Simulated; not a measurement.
# Cost against accuracy in the optics of Zn

Aim: to see which settings the spectrum of Zn depends on, and what each costs. The cell comes from an older database entry, whose edges can differ from later determinations, mostly by under a per cent.

Main program and level: unnamed code; DFT, PBE, plane-wave PAW, default files, scalar-relativistic, independent-particle optical response without local fields.

The database entry behind the starting cell differs from later determinations by our own check (about 0.3 % long), so it need not match the best structure at ambient conditions.

**1. The structure**

It takes space group P6_3/mmc (No. 194, hexagonal). Conventional cell: a = 2.670 Å, b = 2.670 Å, c = 4.966 Å, α = 90.00°, β = 90.00°, γ = 120.00°. Nearest to Zn lie 12 Zn at 2.67 to 2.92 Å.

Coordinates:

```cif
data_structure
_symmetry_space_group_name_H-M 'P 1'
_symmetry_Int_Tables_number 1
_cell_length_a 2.6700
_cell_length_b 2.6700
_cell_length_c 4.9660
_cell_angle_alpha 90.000
_cell_angle_beta 90.000
_cell_angle_gamma 120.000
_cell_volume 30.66
loop_
_atom_site_label
_atom_site_type_symbol
_atom_site_fract_x
_atom_site_fract_y
_atom_site_fract_z
_atom_site_occupancy
Zn1 Zn 0.66667 0.33333 0.75000 1
Zn2 Zn 0.33333 0.66667 0.25000 1
```

**2. Spectrum**

The spectrum is a sum over vertical transitions between filled and empty bands at the fixed density, so many empty bands are needed.

input.yaml

```yaml
crystal:
  lattice:
    - [2.67, 0.0, 0.0]
    - [-1.335, 2.3122878281, 0.0]
    - [0.0, 0.0, 4.966]
  atoms:
    - { symbol: Zn, position: [0.6666666667, 0.3333333333, 0.75] }
    - { symbol: Zn, position: [0.3333333333, 0.6666666667, 0.25] }
kpoints:
  mp_grid: { grid: [13, 13, 6] }
scf:
  occupations: { method: fermi_dirac, width: 0.05 }
hamiltonian:
  xc: pbe
  pseudopotentials: { kind: paw }
output:
  optics:
    e_range: [0, 20]
    de: 0.05
    sigma: 0.1
    drude_damping: 0.1
    nscf_kmesh: { grid: [15, 15, 7] }
    bands: { spectra_wanted_up_to: 20 }
```

Run with:

```
dft run input.yaml --threads 4 --pin off --max-ram 8192MiB --backend cpu --events-out ev --progress --plain --runs-dir out
```

Numbers of over 12 decimals in the logs are rounded to 6 here.

Output:

```text
[...]
Crystal: 2 atoms, lattice volume = 30.659 Å³
Basis set: ecut = 420 eV, 623 PW (Γ)
Bands: 16, of which v1, the nominal top of the filled ones, is band 12 counted from 1 (11 counted from 0)
[...]
Space group: P63/mmc (ITA 194), of the structure as read, at distance tolerance 3.1e-5 Å
k-points: 84 of 1014
[...]
SCF 1 converged in 7 iterations: F = -6638.075340 eV  dr2 = 4.15e-13
[...]
SCF converged after 7 iterations
Free energy (F): -6638.075340 eV
[...]
Fermi energy:    10.898702 eV
[...]
(head of the table of spectra)
# intraband_term = drude
# n_periodic_directions = 3
# eps1_interband_at_0(xx yy zz xy xz yz) = 187.711883 187.711883 31.461658 -0.000000 0.000000 0.000000
# eps1_interband_at_0_completed(xx yy zz) = 187.824330 187.824330 31.575385
# k_sum = mesh_cells
# eps2_relative_error = 0.0060
# drude_weight_relative_error = 0.0063
# eps1_interband_at_0_relative_error = 0.0037
# f_sum_interband_n_eff(xx yy zz) = 7.634105 7.634105 7.015144
# f_sum_interband_n_eff_momentum_only(xx yy zz) = 5.161128 5.161128 4.564384
# fermi_ev = 10.945579
# fermi_mp_grid = 15 15 7
# fermi_mp_shift = 0 0 0
# occupation_method = fermi_dirac
# smearing_width_ev = 5e-2
# drude_damping_ev = 1e-1
# drude_plasma_energy_squared_ev2(xx yy zz xy xz yz) = 72.027641 72.027641 98.258086 0.000000 0.000000 0.000000
# drude_plasma_energy_ev(xx yy zz) = 8.486910 8.486910 9.912522
# f_sum_intraband_n_eff(xx yy zz) = 1.601565 1.601565 2.184809
# f_sum_n_eff(xx yy zz) = 9.235669 9.235669 9.199953 of n_electrons = 24.000000
```

Run time: 68 s. Hardware: 4 threads of Arm Neoverse V1, shared host; peak memory 0.96 GiB; 4.4 min of CPU time.

This step gave:

```
main peak of the optical conductivity above 1 eV, first axis : 1.472 eV
Drude plasma energy, first axis                              : 8.487 eV
bands summed                                                 : 33
spectra valid up to                                          : 31.36 eV
program's estimate of the k-sum error in Im epsilon          : 0.6 %
electrons in the f-sum                                       : 9.236
```

The Im ε has structure finer than the step of the table below, so its rows give means over 0.5 eV, whole bins alone (the curve runs from 0.3 to 20 eV). Peaks (eV: height): E ∥ x or y 1.40: 105; E ∥ z 1.30: 99.3.

Table of Im ε by photon energy; means over each step:

| photon energy (eV) | E ∥ x or y | E ∥ z |
| --- | --- | --- |
| 1.0 | 25.1 | 36.4 |
| 1.5 | 93.9 | 74.5 |
| 2.0 | 49.3 | 29.7 |
| 2.5 | 15.6 | 10.9 |
| 3.0 | 7.01 | 5.44 |
| 3.5 | 3.74 | 3.13 |
| 4.0 | 2.22 | 2.01 |
| 4.5 | 1.41 | 1.22 |
| 5.0 | 0.959 | 0.759 |
| 5.5 | 0.694 | 0.564 |
| 6.0 | 0.533 | 0.506 |
| 6.5 | 0.383 | 0.391 |
| 7.0 | 0.479 | 0.412 |
| 7.5 | 0.747 | 0.687 |
| 8.0 | 0.892 | 0.730 |
| 8.5 | 0.981 | 0.807 |
| 9.0 | 1.05 | 0.948 |
| 9.5 | 1.05 | 0.935 |
| 10.0 | 1.02 | 0.925 |
| 10.5 | 0.998 | 0.970 |
| 11.0 | 0.867 | 0.855 |
| 11.5 | 0.766 | 0.763 |
| 12.0 | 0.687 | 0.673 |
| 12.5 | 0.626 | 0.583 |
| 13.0 | 0.614 | 0.587 |
| 13.5 | 0.638 | 0.602 |
| 14.0 | 0.629 | 0.604 |
| 14.5 | 0.606 | 0.591 |
| 15.0 | 0.600 | 0.587 |
| 15.5 | 0.599 | 0.594 |
| 16.0 | 0.607 | 0.601 |
| 16.5 | 0.633 | 0.624 |
| 17.0 | 0.695 | 0.682 |
| 17.5 | 0.700 | 0.682 |
| 18.0 | 0.647 | 0.634 |
| 18.5 | 0.579 | 0.573 |
| 19.0 | 0.479 | 0.469 |
| 19.5 | 0.386 | 0.392 |

**3. Functional LDA**

Another local or semilocal functional on the same cell shows how much of the result is the choice of functional.

This step: DFT, LDA, plane-wave PAW, default files, scalar-relativistic, independent-particle optical response without local fields.

Edit input.yaml of step 2 so:

```diff
@@ -13,3 +13,3 @@
 hamiltonian:
-  xc: pbe
+  xc: lda
   pseudopotentials: { kind: paw }
```

Output:

```text
[...]
Crystal: 2 atoms, lattice volume = 30.659 Å³
Basis set: ecut = 420 eV, 623 PW (Γ)
Bands: 16, of which v1, the nominal top of the filled ones, is band 12 counted from 1 (11 counted from 0)
[...]
k-points: 84 of 1014
[...]
SCF 1 converged in 8 iterations: F = -6492.416002 eV  dr2 = 3.42e-14
[...]
SCF converged after 8 iterations
Free energy (F): -6492.416002 eV
[...]
Fermi energy:    10.488269 eV
[...]
(head of the table of spectra)
# intraband_term = drude
# n_periodic_directions = 3
[...]
# eps1_interband_at_0_completed(xx yy zz) = 194.047285 194.047285 31.455578
# k_sum = mesh_cells
# eps2_relative_error = 0.0071
# drude_weight_relative_error = 0.0061
# eps1_interband_at_0_relative_error = 0.0042
# f_sum_interband_n_eff(xx yy zz) = 7.645026 7.645026 7.079088
# f_sum_interband_n_eff_momentum_only(xx yy zz) = 5.155630 5.155630 4.602310
# fermi_ev = 10.530908
# fermi_mp_grid = 15 15 7
# fermi_mp_shift = 0 0 0
# occupation_method = fermi_dirac
# smearing_width_ev = 5e-2
# drude_damping_ev = 1e-1
[...]
# drude_plasma_energy_ev(xx yy zz) = 8.539941 8.539941 9.848486
# f_sum_intraband_n_eff(xx yy zz) = 1.621642 1.621642 2.156672
# f_sum_n_eff(xx yy zz) = 9.266668 9.266668 9.235760 of n_electrons = 24.000000
```

It took 66 s on 4 threads; peak memory 0.97 GiB.

Read-outs, printed or worked out from the files:

| Quantity | Value |
| --- | --- |
| main peak of the optical conductivity above 1 eV, first axis | 1.400 eV |
| Drude plasma energy, first axis | 8.540 eV |
| spectra valid up to | 31.37 eV |
| program's estimate of the k-sum error in Im epsilon | 0.71 % |
| electrons in the f-sum | 9.267 |

The runs together, line E ∥ x or y. Im ε, E ∥ x or y against photon energy; read off at these points:

| photon energy (eV) | base run | functional LDA |
| --- | --- | --- |
| 0.50 | 56.9 | 59.3 |
| 1.00 | 10.6 | 21.4 |
| 1.30 | 94.6 | 112 |
| 1.40 | 105 | 108 |
| 1.50 | 99.0 | 99.1 |
| 2.00 | 47.1 | 38.0 |
| 2.50 | 14.8 | 13.0 |
| 3.00 | 6.83 | 6.04 |
| 3.50 | 3.68 | 3.28 |
| 4.00 | 2.19 | 1.96 |
| 4.50 | 1.40 | 1.26 |
| 5.00 | 0.949 | 0.862 |
| 5.50 | 0.682 | 0.617 |
| 6.00 | 0.538 | 0.477 |
| 6.50 | 0.379 | 0.345 |
| 7.00 | 0.473 | 0.398 |
| 7.50 | 0.748 | 0.723 |
| 8.00 | 0.895 | 0.884 |
| 8.50 | 0.978 | 0.978 |
| 9.00 | 1.05 | 1.04 |
| 9.50 | 1.05 | 1.05 |
| 10.00 | 1.01 | 1.00 |
| 10.50 | 1.01 | 1.01 |
| 11.00 | 0.865 | 0.866 |
| 11.50 | 0.764 | 0.765 |
| 12.00 | 0.686 | 0.686 |
| 12.50 | 0.623 | 0.624 |
| 13.00 | 0.612 | 0.609 |
| 13.50 | 0.641 | 0.634 |
| 14.00 | 0.630 | 0.624 |
| 14.50 | 0.605 | 0.601 |
| 15.00 | 0.600 | 0.595 |
| 15.50 | 0.598 | 0.594 |
| 16.00 | 0.606 | 0.603 |
| 16.50 | 0.632 | 0.626 |
| 17.00 | 0.703 | 0.702 |
| 17.50 | 0.702 | 0.701 |
| 18.00 | 0.647 | 0.651 |
| 18.50 | 0.581 | 0.585 |
| 19.00 | 0.477 | 0.474 |
| 19.50 | 0.384 | 0.383 |
| 20.00 | 0.337 | 0.336 |

The conductivity's main peak above 1 eV goes from 1.47 to 1.40 eV and the Drude plasma energy along the first axis goes from 8.49 to 8.54 eV, at about the same cost.

**4. Functional r2SCAN**

r2SCAN is a meta-GGA; through the kinetic-energy density it tends to open gaps somewhat over a GGA.

This step: DFT, r2SCAN, plane-wave PAW, default files, scalar-relativistic, independent-particle optical response without local fields.

Edit input.yaml of step 3 so:

```diff
@@ -13,3 +13,3 @@
 hamiltonian:
-  xc: lda
+  xc: r2scan
   pseudopotentials: { kind: paw }
```

Output:

```text
[...]
Crystal: 2 atoms, lattice volume = 30.659 Å³
Basis set: ecut = 500 eV, 775 PW (Γ), exchange–correlation on 80×80×160 points (64 copies of the dense FFT grid, shifted against one another)
Bands: 16, of which v1, the nominal top of the filled ones, is band 12 counted from 1 (11 counted from 0)
[...]
k-points: 84 of 1014
[...]
SCF 1 converged in 8 iterations: F = -6651.328830 eV  dr2 = 9.40e-12
[...]
SCF converged after 8 iterations
Free energy (F): -6651.328830 eV
[...]
Fermi energy:    10.738974 eV
[...]
(head of the table of spectra)
# intraband_term = drude
# n_periodic_directions = 3
[...]
# eps1_interband_at_0_completed(xx yy zz) = 121.502183 121.502183 28.703601
# k_sum = mesh_cells
# eps2_relative_error = 0.0045
# drude_weight_relative_error = 0.0031
# eps1_interband_at_0_relative_error = 0.0157
# f_sum_interband_n_eff(xx yy zz) = 7.991207 7.991207 7.316716
# f_sum_interband_n_eff_momentum_only(xx yy zz) = 4.947571 4.947571 4.340182
# fermi_ev = 10.805009
# fermi_mp_grid = 15 15 7
# fermi_mp_shift = 0 0 0
# occupation_method = fermi_dirac
# smearing_width_ev = 5e-2
# drude_damping_ev = 1e-1
[...]
# drude_plasma_energy_ev(xx yy zz) = 8.495791 8.495791 10.046337
# f_sum_intraband_n_eff(xx yy zz) = 1.604918 1.604918 2.244196
# f_sum_n_eff(xx yy zz) = 9.596125 9.596125 9.560912 of n_electrons = 24.000000
```

Wall time 74 s (4 threads); peak memory 1.1 GiB.

Read-outs, printed or worked out from the files:

- main peak of the optical conductivity above 1 eV, first axis: 1.702 eV
- Drude plasma energy, first axis: 8.496 eV
- spectra valid up to: 32.89 eV
- program's estimate of the k-sum error in Im epsilon: 0.45 %
- electrons in the f-sum: 9.596

The runs together, line E ∥ x or y. Table of Im ε, E ∥ x or y by photon energy; read off at these points:

| photon energy (eV) | base run | functional r2SCAN |
| --- | --- | --- |
| 0.50 | 56.9 | 56.1 |
| 1.00 | 10.6 | 7.36 |
| 1.40 | 105 | 42.5 |
| 1.50 | 99.0 | 68.9 |
| 1.65 | 87.0 | 89.6 |
| 2.00 | 47.1 | 68.5 |
| 2.50 | 14.8 | 23.7 |
| 3.00 | 6.83 | 10.2 |
| 3.50 | 3.68 | 5.37 |
| 4.00 | 2.19 | 3.15 |
| 4.50 | 1.40 | 1.99 |
| 5.00 | 0.949 | 1.32 |
| 5.50 | 0.682 | 0.956 |
| 6.00 | 0.538 | 0.695 |
| 6.50 | 0.379 | 0.560 |
| 7.00 | 0.473 | 0.403 |
| 7.50 | 0.748 | 0.631 |
| 8.00 | 0.895 | 0.772 |
| 8.50 | 0.978 | 0.856 |
| 9.00 | 1.05 | 0.924 |
| 9.50 | 1.05 | 1.00 |
| 10.00 | 1.01 | 0.980 |
| 10.50 | 1.01 | 0.948 |
| 11.00 | 0.865 | 0.958 |
| 11.50 | 0.764 | 0.832 |
| 12.00 | 0.686 | 0.736 |
| 12.50 | 0.623 | 0.664 |
| 13.00 | 0.612 | 0.597 |
| 13.50 | 0.641 | 0.569 |
| 14.00 | 0.630 | 0.598 |
| 14.50 | 0.605 | 0.61 |
| 15.00 | 0.600 | 0.579 |
| 15.50 | 0.598 | 0.569 |
| 16.00 | 0.606 | 0.564 |
| 16.50 | 0.632 | 0.565 |
| 17.00 | 0.703 | 0.574 |
| 17.50 | 0.702 | 0.603 |
| 18.00 | 0.647 | 0.663 |
| 18.50 | 0.581 | 0.649 |
| 19.00 | 0.477 | 0.595 |
| 19.50 | 0.384 | 0.536 |
| 20.00 | 0.337 | 0.444 |

The conductivity's main peak above 1 eV goes from 1.47 to 1.70 eV and the Drude plasma energy along the first axis hardly moves (8.487 to 8.496 eV), at about the same cost.

**5. Cost and result**

Times are for 4 threads of Arm Neoverse V1, shared host. Results by setting:

| no. | run | main peak of the optical conductivity above 1 eV, first axis (eV) | Drude plasma energy, first axis (eV) | time | memory (GiB) |
| --- | --- | --- | --- | --- | --- |
| 1 | spectrum | 1.472 | 8.487 | 68 s | 0.96 |
| 2 | functional LDA | 1.400 | 8.540 | 66 s | 0.97 |
| 3 | functional r2SCAN | 1.702 | 8.496 | 74 s | 1.1 |

**6. Summary of results**

```
main peak of the optical conductivity above 1 eV, first axis : 1.47 eV
Drude plasma energy, first axis                              : 8.49 eV
```

The Drude plasma energy along the first axis changes by under 1 % in “functional LDA” and “functional r2SCAN”. Along x the bare Drude plasma energy is 8.5 eV; Re ε first rises through zero at 1.00 eV, far lower, because interband transitions screen the carriers. Im ε is 10 there, so the loss peak at that energy is weak. In the base run ε includes the program's bounded estimate of what the bands above those summed add. The carriers' damping of 0.1 eV is typed, not computed; at 0.8 eV the carriers give 97 % of Im ε along the first axis; the rest comes from the sum over bands, which at low energy also holds close bands and the noise of the mesh. The Fermi-Dirac width of 0.05 eV acts as an electron temperature of 580 K in the carriers' term.

[Logs are printed without paths, hosts, clocks, repeated set-up lines and the standing remarks that a program may print on its own settings, such as how far it seeks lower states.]

[Hosts, paths, dates, database ids (printed as entryN), source tags and the programs' standing remarks are cut or masked in the printed files.]
